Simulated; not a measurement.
# K2PdBr4 (P4/mmm): V_K, q = 0

Wanted: the geometry of V_K at charge 0 in K2PdBr4 (P4/mmm), and the states that it brings. We take a cell of 84 host atoms with 1 K taken out.

Calculated with an electronic-structure code; plane-wave PAW DFT, PBEsol and HSE06; relaxation and single points of a defect supercell.

Most raw output is cut from this account.

In doubt: the hybrid run may have settled on a false gap or state (step 4), so the values of those runs are not to be relied on; a hybrid run on one k-point (steps 4, 5), which bears on gaps, levels and energies.

### Step 1. Starting point

The cell holds 83 atoms: 23 K, 12 Pd and 48 Br. Cell: a = 15.028 Å, b = 15.028 Å, c = 13.145 Å, α = 90.0°, β = 90.0°, γ = 90.0°. It derives from K2PdBr4 (space group P4/mmm). Nearest the centre at fractional (0.500, 0.750, 0.500): Br34 at 3.45 Å, Br41 at 3.45 Å, Br32 at 3.45 Å, Br74 at 3.45 Å, Br76 at 3.45 Å, Br81 at 3.45 Å, Br39 at 3.45 Å, Br83 at 3.45 Å.

Coordinates:

Known beforehand: the electronic dielectric constant, (3.28, 3.28, 2.53), and the static one, (6.96, 6.96, 5.45), computed on the host (DFPT, PBEsol).

The cell's shortest repeat is 13.1 Å.

Spin is on, and the cell's moment is fixed at 1 μB.

### Step 2. Geometry, PBEsol

Each atom starts 0.03 Å or so off its site in a random direction: a symmetric start keeps its symmetry, and would miss off-centre moves and Jahn–Teller distortions. Forces are taken at the zone centre alone. The electron count is odd, so at least one spin is unpaired; this run locks the moment at 1 μB.

A first try with fixed occupations did not converge (60 cycles in all, 4.1 s). This run has a Fermi–Dirac width of 0.01 eV.

Input file q0_M1.relax_smeared/input.yaml:

```yaml
crystal:
  lattice:
    - [7.51419106, 0.0, 0.0]
    - [0.0, 7.51419106, 0.0]
    - [0.0, 0.0, 4.38176259]
  atoms:
    - { symbol: K, position: [0.0, 0.5, 0.5] }
    - { symbol: K, position: [0.5, 0.0, 0.5] }
    - { symbol: Pd, position: [0.0, 0.0, 0.0] }
    - { symbol: Br, position: [0.769588, 0.769588, 0.0] }
    - { symbol: Br, position: [0.230412, 0.230412, 0.0] }
    - { symbol: Br, position: [0.769588, 0.230412, 0.0] }
    - { symbol: Br, position: [0.230412, 0.769588, 0.0] }
  supercell: [2, 2, 3]
  defects: [{ vacancy: 70 }]
basis:
  ecutwfc: 420
  xc_grid: 2
hamiltonian:
  xc: pbesol
kpoints:
  mp_grid: { grid: [1, 1, 1] }
magnetization:
  spin_polarized: true
  initial_magnetization: 1
  spin_locking: { lock_magnetization: hard }
scf:
  occupations: { method: fermi_dirac, width: 0.01 }
  max_iter: 60
output:
  forces: true
  charged_corrections:
    epsilon: [3.28, 3.28, 2.53]
    static_epsilon: [6.96, 6.96, 5.45]
    defect_position: [0.5, 0.75, 0.5]
relax:
  f_tol: 0.02
  max_steps: 60
  random_displacement: { amplitude: 0.03, seed: 399 }
checkpoint:
  write: "../q0_M1.relax_smeared.run"
  compress: false
  write_wavefunctions: true
  write_every: 100000
```

Started as:

```bash
> dft run input.yaml --threads 32 --pin off --max-ram 131891MiB --backend cuda --events-out ev --progress --plain --runs-dir out
```

Elapsed: 8.6 s, on 1 × NVIDIA GB200 with 32 threads of Arm Neoverse V2, shared host; peak memory 2.7 GiB.

Step by step:

```
step  energy less that of the first step (eV)  largest force component (eV/Å)
   1                                   0.0000                          0.6241
   2                                  -0.2404                          0.1111
   3                                  -0.2939                          0.0311
   4                                  -0.2987                          0.0080
```

The atoms that moved most (Å, from the sites as typed, ahead of the random displacement, the mean shift of all atoms taken out):

```
atom      dx      dy      dz  length
Br41   0.009  -0.115   0.144   0.185
Br34   0.007  -0.115  -0.144   0.184
Br74  -0.008  -0.115  -0.143   0.184
Br39   0.010   0.117   0.142   0.184
Br76  -0.008   0.116  -0.141   0.183
Br83  -0.006   0.117   0.140   0.183
Br32   0.007   0.116  -0.141   0.183
Br81  -0.007  -0.115   0.141   0.182
```

The largest force component ends at 0.0080 eV/Å, within the tolerance of 0.02 eV/Å. The energy fell by 0.30 eV, counted from the randomly displaced start.

The atoms nearest to the centre after the run:

```
atom  distance (Å)
Br76         3.601
Br74         3.603
Br32         3.604
Br34         3.606
Br83         3.606
Br81         3.606
Br39         3.608
Br41         3.610
```

### Step 3. Single point

The energy is taken again at one point at (¼, ¼, ¼), on the same structure. This run also reports how far each state near the gap is spread, and the spin density at the nuclei.

The sampling is now one point at (¼, ¼, ¼).

Input file q0_M1.semi/input.yaml:

```yaml
crystal:
  checkpoint: "../q0_M1.relax_smeared.run"
  host: checkpoint
basis:
  ecutwfc: 420
  xc_grid: 2
hamiltonian:
  xc: pbesol
kpoints:
  mp_grid: { grid: [1, 1, 1], shift: [0.25, 0.25, 0.25] }
magnetization:
  spin_polarized: true
  initial_magnetization: 1
  spin_locking: { lock_magnetization: hard }
scf:
  occupations: { method: fermi_dirac, width: 0.01 }
  max_iter: 60
output:
  forces: true
  charged_corrections:
    epsilon: [3.28, 3.28, 2.53]
    static_epsilon: [6.96, 6.96, 5.45]
    defect_position: [0.5, 0.75, 0.5]
  eigenvalues: true
  eigenstates: { localisation: true }
  efg: {}
checkpoint:
  read: "../q0_M1.relax_smeared.run"
  write: "../q0_M1.semi.run"
  compress: false
  write_wavefunctions: false
  write_every: 100000
```

Wall time 7.3 s (1 × NVIDIA GB200 with 32 threads); peak memory 2.9 GiB; 86 s of CPU time.

Under PBEsol at one point at (¼, ¼, ¼) the largest force component on this structure is 0.01 eV/Å.

States next to the filling edge at the first k-point, on the run's own zero (eigenstates.tsv). The participation number counts the atoms that a state is spread over, of 83; bands count from 0.

```
spin  band  energy (eV)  occupation  participation  largest share on  share
down   374        2.033        1.00           26.5              Pd38   0.08
down   375        2.051        0.98           31.4              Pd52   0.07
down   376        2.052        0.98           30.4              Pd17   0.07
down   377        2.061        0.95           31.3              Pd59   0.07
down   378        2.088        0.60           28.1              Pd79   0.08
down   379        2.092        0.49           24.2              Pd59   0.08
down   380        3.521        0.00           26.2              Pd24   0.08
down   381        3.598        0.00           38.6              Pd10   0.05
down   382        3.656        0.00           36.5              Pd17   0.06
down   383        3.858        0.00           23.3              Pd24   0.09
down   384        3.861        0.00           19.3               Pd3   0.10
  up   374        2.007        1.00           37.6              Pd52   0.05
  up   375        2.009        1.00           31.4              Pd38   0.07
  up   376        2.026        1.00           32.6              Pd59   0.06
  up   377        2.027        1.00           35.7              Pd38   0.06
  up   378        2.050        1.00           32.3              Pd38   0.07
  up   379        2.053        1.00           35.6              Pd17   0.06
  up   380        3.510        0.00           27.0              Pd45   0.08
  up   381        3.587        0.00           39.8              Pd10   0.05
  up   382        3.643        0.00           37.6              Pd17   0.05
  up   383        3.847        0.00           24.6              Pd24   0.09
  up   384        3.851        0.00           19.7               Pd3   0.10
```

The largest moments in the atoms' spheres: Pd59 0.07, Pd72 0.07, Pd79 0.07, Pd52 0.07, Pd66 0.05, Pd45 0.05 μB.

Contact couplings A = (2/3) μ0 ge μB gN μN ρs / (2S h), for each element's most abundant magnetic isotope:

```
atom  isotope  distance from the centre (Å)  contact spin density (e/Å³)  A (MHz)
Pd59    105Pd                          4.47                       -0.136      4.1
Pd72    105Pd                          4.47                       -0.136      4.1
Pd79    105Pd                          4.47                       -0.135      4.1
Pd52    105Pd                          4.47                       -0.134      4.1
Pd66    105Pd                          7.57                      -0.0910      2.8
Pd45    105Pd                          7.57                      -0.0900      2.7
Pd17    105Pd                          8.68                      -0.0269      0.8
Pd38    105Pd                          8.68                      -0.0269      0.8
Pd31    105Pd                          8.67                      -0.0267      0.8
Pd10    105Pd                          8.67                      -0.0266      0.8
```

### Step 4. Relaxing the atoms, HSE06

A change of functional changes the forces, most of all where a carrier localises, so the structure is relaxed again under HSE06.

The sampling is now the zone centre alone.

Input file q0_M1.hrelax/input.yaml:

```yaml
crystal:
  checkpoint: "../q0_M1.relax_smeared.run"
  host: checkpoint
basis:
  ecutwfc: 420
  xc_grid: 2
hamiltonian:
  xc: hse06
kpoints:
  mp_grid: { grid: [1, 1, 1] }
magnetization:
  spin_polarized: true
  initial_magnetization: 1
  spin_locking: { lock_magnetization: hard }
scf:
  occupations: { method: fermi_dirac, width: 0.01 }
  max_iter: 60
output:
  forces: true
  charged_corrections:
    epsilon: [3.28, 3.28, 2.53]
    static_epsilon: [6.96, 6.96, 5.45]
    defect_position: [0.5, 0.75, 0.5]
relax:
  f_tol: 0.03
  max_steps: 40
  escape_saddle: false
checkpoint:
  read: "../q0_M1.relax_smeared.run"
  write: "../q0_M1.hrelax.run"
  compress: false
  write_wavefunctions: true
  write_every: 100000
```

Wall time 86 s (1 × NVIDIA GB200 with 32 threads); peak memory 3.9 GiB; 3.3 min of CPU time.

Relaxation path:

```
step  energy less that of the first step (eV)  largest force component (eV/Å)
   1                                   0.0000                          0.1078
   2                                  -0.0489                          0.0384
   3                                  -0.0553                          0.0221
```

The atoms that moved most (Å):

```
atom      dx      dy      dz  length
Br41  -0.002   0.048  -0.040   0.063
Br39  -0.003  -0.048  -0.039   0.062
Br34  -0.002   0.047   0.040   0.062
Br74   0.003   0.047   0.040   0.062
Br32  -0.002  -0.048   0.039   0.062
Br81   0.002   0.047  -0.039   0.062
Br76   0.003  -0.047   0.039   0.061
Br83   0.002  -0.048  -0.038   0.061
```

The largest force component ends at 0.0221 eV/Å, within the tolerance of 0.03 eV/Å. The energy fell by 0.06 eV.

The atoms nearest to the centre after the run:

```
atom  distance (Å)
Br76         3.549
Br74         3.550
Br32         3.551
Br34         3.553
Br81         3.554
Br83         3.554
Br39         3.556
Br41         3.557
```

### Step 5. Single point

This run also reports how far each state near the gap is spread, and the spin density at the nuclei.

Input file q0_M1.hyb/input.yaml:

```yaml
crystal:
  checkpoint: "../q0_M1.hrelax.run"
  host: checkpoint
basis:
  ecutwfc: 420
  xc_grid: 2
hamiltonian:
  xc: hse06
kpoints:
  mp_grid: { grid: [1, 1, 1] }
magnetization:
  spin_polarized: true
  initial_magnetization: 1
  spin_locking: { lock_magnetization: hard }
scf:
  occupations: { method: fermi_dirac, width: 0.01 }
  max_iter: 60
output:
  forces: true
  charged_corrections:
    epsilon: [3.28, 3.28, 2.53]
    static_epsilon: [6.96, 6.96, 5.45]
    defect_position: [0.5, 0.75, 0.5]
  eigenvalues: true
  eigenstates: { localisation: true }
  efg: {}
checkpoint:
  read: "../q0_M1.hrelax.run"
  write: "../q0_M1.hyb.run"
  compress: false
  write_wavefunctions: false
  write_every: 100000
```

Elapsed: 25 s, on 1 × NVIDIA GB200 with 32 threads; peak memory 4.1 GiB.

Under HSE06 at the zone centre alone, the highest filled state is spin down, spread over 22 of 83 atoms, and the lowest empty one, 0.10 eV above it, is spin down, spread over 24 of 83 atoms.

The largest moments in the atoms' spheres: Pd79 0.08, Pd72 0.08, Pd59 0.08, Pd52 0.08, Pd66 0.03, Pd45 0.03 μB.

Contact couplings A = (2/3) μ0 ge μB gN μN ρs / (2S h), for each element's most abundant magnetic isotope:

```
atom  isotope  distance from the centre (Å)  contact spin density (e/Å³)  A (MHz)
Pd79    105Pd                          4.42                       -0.251      7.6
Pd72    105Pd                          4.42                       -0.250      7.6
Pd59    105Pd                          4.42                       -0.249      7.6
Pd52    105Pd                          4.42                       -0.249      7.6
Br41     79Br                          3.56                       0.0277      4.6
```

### Step 6. Outcome

- charge: 0
- total moment: 1.00 μB, locked in the input
- energy gained in the first finished relaxation of this state as set up: 0.30 eV, from the randomly displaced start
- largest displacement from the ideal sites (HSE06): 0.12 Å, counted against the far atoms
- atoms nearest to the centre (HSE06): Br 3.55, Br 3.55, Br 3.55, Br 3.55, Br 3.55, Br 3.55, Br 3.56, Br 3.56 Å
- states at the filling edge (PBEsol, one point at (¼, ¼, ¼)): filled in part
- largest moment in an atom's sphere (PBEsol, one point at (¼, ¼, ¼)): 0.07 μB on Pd59, 4.5 Å from the centre; 3 others come within a tenth of that
- highest filled state at the first k-point (HSE06, zone centre alone): spin down, spread over 22 of 83 atoms
- lowest empty state at the first k-point (HSE06, zone centre alone): 0.10 eV above it, spin down, spread over 24 of 83 atoms
- largest moment in an atom's sphere (HSE06, zone centre alone): 0.08 μB on Pd79, 4.4 Å from the centre; 3 others come within a tenth of that
- largest contact hyperfine coupling (HSE06, zone centre alone): 7.6 MHz (105Pd, Pd79)

**Reading.** At charge 0 the cell relaxes by 0.30 eV from its start (a figure that depends in part on that start) in its first finished relaxation; after the last one (HSE06) atoms stand up to 0.12 Å from the ideal sites; at the first k-point (HSE06, zone centre alone) the highest filled state is spread over 22 of 83 atoms and the lowest empty one lies 0.10 eV above it. The energy fell by 0.299 eV from the randomly displaced start; against the sites as typed, Br41 ends farthest off, by 0.19 Å, once the mean shift is taken out. Under PBEsol at one point at (¼, ¼, ¼), some levels at the filling edge are filled in part, under a smearing of 0.01 eV. Under HSE06, from the first step to the last the energy fell by 0.055 eV, and the largest move was 0.06 Å (Br41 and 6 other atoms alike). Fixed occupations did not converge here, and a width of 0.01 eV did. Keep in mind (HSE06 results): sampling at the zone centre alone can move energies of charged and open-shell states by tenths of an eV or more in cells of this size; spin–orbit coupling, which can matter with heavy atoms, is left out.

[Logs are printed without paths, hosts, clocks, repeated set-up lines and the standing remarks that a program may print on its own settings, such as how far it seeks lower states.]

[Hosts, paths, dates, database ids (printed as entryN), source tags and the programs' standing remarks are cut or masked in the printed files.]

[A defect's name tells the site on which it was built; relaxed atoms can leave that site.]

[For some hosts the program warned that the k-mesh of the response run may be too coarse for force constants and the static dielectric constant; such warnings are not shown here.]
